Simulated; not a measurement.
# C_i (6-fold void) (−2) in a 128-atom cell of C (Fd-3m), part 2 of 2

How does the lattice of C (Fd-3m) respond to C_i (6-fold void) at charge −2, and which states lie at the filling edge? The model is a cell of 128 host atoms with 1 C put in.

Plane-wave PAW DFT, PBEsol; relaxation and single points of a defect supercell at fixed charge in a uniform background.

So far. Step 2 (Relaxing the atoms, PBEsol): Among the bonds that opened: C77–C70 1.54 to 2.19 Å; C77–C78 1.54 to 2.21 Å.

### Step 3. Single point on the relaxed structure

Level of this step: plane-wave PAW DFT, PBEsol; single point of a charged defect supercell on the structure relaxed with PBEsol.

Defect states can disperse in a cell of this size, so the energy is taken again at a 2×2×2 shifted mesh, on the relaxed structure. This run also reports how far each state near the gap is spread.

The sampling is now a 2×2×2 shifted mesh.

The input, qm2.point/input.yaml:

```yaml
crystal:
  checkpoint: "../qm2.relax.run"
  host: checkpoint
total_charge: -2
basis:
  ecutwfc: 420
  xc_grid: 2
hamiltonian:
  xc: pbesol
kpoints:
  mp_grid: { grid: [2, 2, 2], shift: [0.5, 0.5, 0.5] }
scf:
  occupations: { method: fermi_dirac, width: 0.01 }
  max_iter: 60
output:
  forces: true
  eigenvalues: true
  charged_corrections:
    epsilon: 5.87
    static_epsilon: 5.87
    defect_position: [0.53125, 0.15625, 0.65625]
  eigenstates: { localisation: true }
  populations: true
checkpoint:
  read: "../qm2.relax.run"
  write: "../qm2.point.run"
  compress: false
  write_wavefunctions: false
  write_every: 100000
```

Run with:

```sh
$ dft run input.yaml --threads 8 --pin off --max-ram 22609MiB --backend cpu --events-out ev --progress --plain --runs-dir out
```

Numbers of over 12 decimals in the logs are rounded to 6 here.

The log of the run:

```text
[...]
crystal.checkpoint: the structure is that of <dir>, a `relax` run, at its step 25: its result, under pbesol at a charge of -2 e; 129 atoms read, 0 with a starting moment; crystal.structure_sha256 for this input is
[...]
Crystal: 129 atoms, lattice volume = 718.125 Å³
Basis set: ecut = 420 eV, 14163 PW (Γ), exchange–correlation on 144×144×144 points (8 copies of the dense FFT grid, shifted against one another)
Bands: 388, of which v1, the nominal top of the filled ones, is band 259 counted from 1 (258 counted from 0)
Symmetry: 1 space group operations
[...]
k-points: 4 of 8 (time reversal used)
[...]
SCF iter   6: F=-31774.953693 eV  HF=-31774.953693 eV  |F-HF|=3.09e-9  |Δ(HF+E_count)|=   3.27e-8  Δρ=1.11e-6  dr2=7.40e-9  ethr=1.93e-11  ⟨swp⟩=9.0  Hψ=6804  notcnv=0
SCF 1 converged in 6 iterations: F = -31774.953693 eV  dr2 = 7.40e-9
[...]
SCF converged after 6 iterations
Free energy (F): -31774.953693 eV
[...]
Internal energy: -31774.953693 eV  (E = F + TS)
E sigma→0 (E₀):  -31774.953693 eV
Fermi energy:    17.546593 eV
[...]
--- Forces (eV/Å), atoms counted from 1 ---
  atom   1  C      0.04283846     0.01997932     0.04056992
  atom   2  C     -0.03746264    -0.02573660    -0.03846610
  [... 37 atoms left out ...]
  atom  40  C     -0.02067617    -0.04598868    -0.02168349
  [... 6 atoms left out ...]
  atom  47  C     -0.04379841     0.08316196     0.11097041
  atom  48  C     -0.07724746    -0.03100814    -0.04935468
  [... 21 atoms left out ...]
  atom  70  C     -0.01439016     0.13386919    -0.00767128
  atom  71  C     -0.01267574     0.03618400    -0.02697508
  atom  72  C     -0.01213657    -0.04614182    -0.03934353
  [... 4 atoms left out ...]
  atom  77  C      0.04965432    -0.13102397     0.04989121
  atom  78  C     -0.08248830    -0.01674301    -0.07645902
  atom  79  C      0.07514968     0.04397597     0.06909969
  [... 49 atoms left out ...]
  atom 129  C      0.03479400     0.10174653     0.03636040
  max |Σ_I F_I| component: 1.29e-6 eV/Å
--- Charged-cell corrections in eV (Makov–Payne, q = -2.000 e, ε = 5.870) ---
[...]
E_corr1          = +1.582401  (monopole, q²α_M/2εL)
[...]
--- Band table (eV) ---
[...]
[... further k-points left out ...]
--- Löwdin populations: 129 sites ---
  site symbol       q [e]
     0      C      3.9977
     1      C      3.9972
  [... 37 atoms left out ...]
    39      C      3.9970
  [... 6 atoms left out ...]
    46      C      3.9999
    47      C      3.9969
  [... 21 atoms left out ...]
    69      C      3.9683
    70      C      3.9821
    71      C      4.0055
  [... 4 atoms left out ...]
    76      C      4.2835
    77      C      3.9719
    78      C      3.9818
  [... 49 atoms left out ...]
   128      C      4.2860
  spilling = 0.003586 (of n_electrons = 518.000000)
```

It took 62 s on 8 threads of Arm Neoverse V2, shared host; peak memory 5.4 GiB; 7.9 min of CPU time.

In the SCF lines HF is the Harris–Foulkes energy and dr2 the Hartree energy of the density residual, in eV; the loop may stop once dr2 is under the threshold and the program's other checks hold. Hψ counts applications of the Hamiltonian.

Under PBEsol at a 2×2×2 shifted mesh the largest force component on this structure is 0.13 eV/Å, so it isn't at rest in these settings.

From eigenstates.tsv, first k-point; energies on the run's zero. The participation number counts the atoms that a state is spread over, of 129; bands count from 0.

| spin | band | energy (eV) | occupation | participation | largest share on | share |
| --- | --- | --- | --- | --- | --- | --- |
| both | 253 | 12.761 | 2.00 | 107.0 | C129 | 0.03 |
| both | 254 | 13.014 | 2.00 | 16.7 | C129 | 0.15 |
| both | 255 | 13.260 | 2.00 | 126.1 | C77 | 0.01 |
| both | 256 | 13.371 | 2.00 | 123.1 | C46 | 0.01 |
| both | 257 | 16.997 | 2.00 | 5.4 | C77 | 0.42 |
| both | 258 | 17.018 | 2.00 | 5.4 | C129 | 0.42 |
| both | 259 | 17.945 | 0.00 | 113.7 | C127 | 0.01 |
| both | 260 | 18.008 | 0.00 | 122.7 | C128 | 0.01 |
| both | 261 | 18.080 | 0.00 | 114.5 | C119 | 0.01 |
| both | 262 | 18.111 | 0.00 | 113.4 | C9 | 0.02 |
| both | 263 | 18.197 | 0.00 | 109.1 | C129 | 0.02 |

Under PBEsol at the first k-point of a 2×2×2 shifted mesh, the highest filled state is spread over 5 of 129 atoms, and the lowest empty one, 0.93 eV above it, is spread over 114 of 129 atoms.

Löwdin populations of the atoms near the centre, and their excess over far atoms of the same element, which can also hold differences between inequivalent host sites (the log counts sites from 0):

| atom | distance from the centre (Å) | electrons | excess |
| --- | --- | --- | --- |
| C129 | 0.92 | 4.286 | 0.288 |
| C70 | 1.47 | 3.968 | -0.030 |
| C78 | 1.47 | 3.972 | -0.026 |
| C79 | 1.55 | 3.982 | -0.016 |
| C72 | 1.55 | 4.005 | 0.007 |
| C71 | 1.55 | 3.982 | -0.016 |
| C77 | 2.07 | 4.284 | 0.285 |
| C47 | 2.27 | 4.000 | 0.002 |

From the caveats of place-levels on the PBEsol run of this state at a 2×2×2 shifted mesh, each cut to its opening words:

- charge −2: it parts from the run that its charge is read beside by 2 carriers, of which the mean alone is read, by its potential at epsilon 5.87, taken for that of held [...]
- charge −2: a band-filling correction moves a carrier to the host's band edge, which changes its energy by -0.495 eV
- charge −2: the far atoms show a dipole or second moment of the defect's charge, for which the correction takes or leaves out 0.157 eV: further moments aren't read, and [...]

### Step 4. Outcome

- charge: −2
- total moment: none, the run has no spin polarisation
- energy gained in the first finished relaxation of this state as set up: 17.26 eV, from the start as set up
- largest displacement from the places given at the start: 0.92 Å
- neighbours of C129: C 1.30, C 1.39, C 1.39, C 2.19, C 2.19, C 2.19, C 2.19, C 2.20, C 2.20 Å
- highest filled state at the first k-point: spread over 5 of 129 atoms
- lowest empty state at the first k-point: 0.93 eV above it, spread over 114 of 129 atoms

At charge −2 the cell relaxes by 17.26 eV from its start (a figure that depends in part on that start) in its first finished relaxation; after the last one (PBEsol) atoms stand up to 0.92 Å from the places given at the start; at the first k-point the highest filled state is spread over 5 of 129 atoms and the lowest empty one lies 0.93 eV above it. place-levels (PBEsol) holds charge −2 at 0 μB, and puts (−1/−2) at 4.02 eV (with band filling) above the valence top, with a gap of 4.02 eV. The energy fell by 17.265 eV from the randomly displaced start; against the sites as typed, C129 ends farthest off, by 0.92 Å, once the mean shift is taken out. C129 ends 0.92 Å from where it was put, so the defect's name tells the start alone. Against a neutral run at the same places, place-levels reads the difference in charge as narrow (1.14 Å where it is widest against the cell, wide from 1.42 Å); the carrier so read can be that of either run. Under PBEsol at a 2×2×2 shifted mesh, the place-levels run that reads this state adds a band-filling term of -0.50 eV, which it does where it finds carriers beyond a band edge of the host. Filled and empty levels lie under 1 eV apart, and no spin-polarised run was made, so a triplet could lie lower. Limits: PBEsol makes the gap too small and tends to spread out bound carriers; force components of up to 0.13 eV/Å remain in a run at the final settings.

[Logs are printed without paths, hosts, clocks, repeated set-up lines and the standing remarks that a program may print on its own settings, such as how far it seeks lower states.]

[Hosts, paths, dates, database ids (printed as entryN), source tags and the programs' standing remarks are cut or masked in the printed files.]

[A defect's name tells the site on which it was built; relaxed atoms can leave that site.]

[For some hosts the program warned that the k-mesh of the response run may be too coarse for force constants and the static dielectric constant; such warnings are not shown here.]
